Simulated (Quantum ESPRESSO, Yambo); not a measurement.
An input for Yambo 5.3.0 (TlBr (Pm-3m)):

```
HF_and_locXC
gw0
dyson
ppa
em1d
rim_cut
RandQpts= 1000000
RandGvec= 1 RL
EXXRLvcs= 54 Ry
VXCRLvcs= 216 Ry
Chimod= "HARTREE"
% BndsRnXp
 1 | 414 |
%
NGsBlkXp= 16 Ry
% LongDrXp
 1 | 1 | 1 |
%
% GbndRnge
 1 | 414 |
%
DysSolver= "n"
ExtendOut
PPAPntXp= 27.21138 eV
% QPkrange
 3 | 3 | 9 | 12 |
 1 | 1 | 9 | 12 |
%
```

```sh
OMP_NUM_THREADS=1 mpirun -n 4 yambo -F gw3.in -J gw3 -C gw3 > gw3.log
```

The stored states that it reads are on a 4×4×4 mesh. It takes space group Pm-3m (No. 221, cubic). The conventional cell has a = 3.980 Å, b = 3.980 Å, c = 3.980 Å, α = 90.00°, β = 90.00°, γ = 90.00°. Nearest to Tl lie 8 Br at 3.45 Å. Nearest to Br lie 8 Tl at 3.45 Å. Farther neighbours and most contacts between anions are not listed.

**Question.** How long will it take on 4 MPI ranks of Arm Neoverse N1, shared host, and how much memory?

It took 21 min; on shared hardware allow 10 min to 41 min. Peak host memory was 2.1 GiB.

The screening grows as filled bands × empty bands × pairs of k points, times the square of the screening basis for the matrix.

[Paths, hosts, dates, memory and timing lines, banners, echoed tables and standing remarks are left out of the program output.]

[Logs are printed without paths, hosts, clocks, repeated set-up lines and the standing remarks that a program may print on its own settings, such as how far it seeks lower states.]

[Runs of the session that timed out or met a known fault of the program may be left out.]

[Hosts, paths, dates, database ids (printed as entryN), source tags and the programs' standing remarks are cut or masked in the printed files.]

[This study's Quantum ESPRESSO runs used version 7.5.]
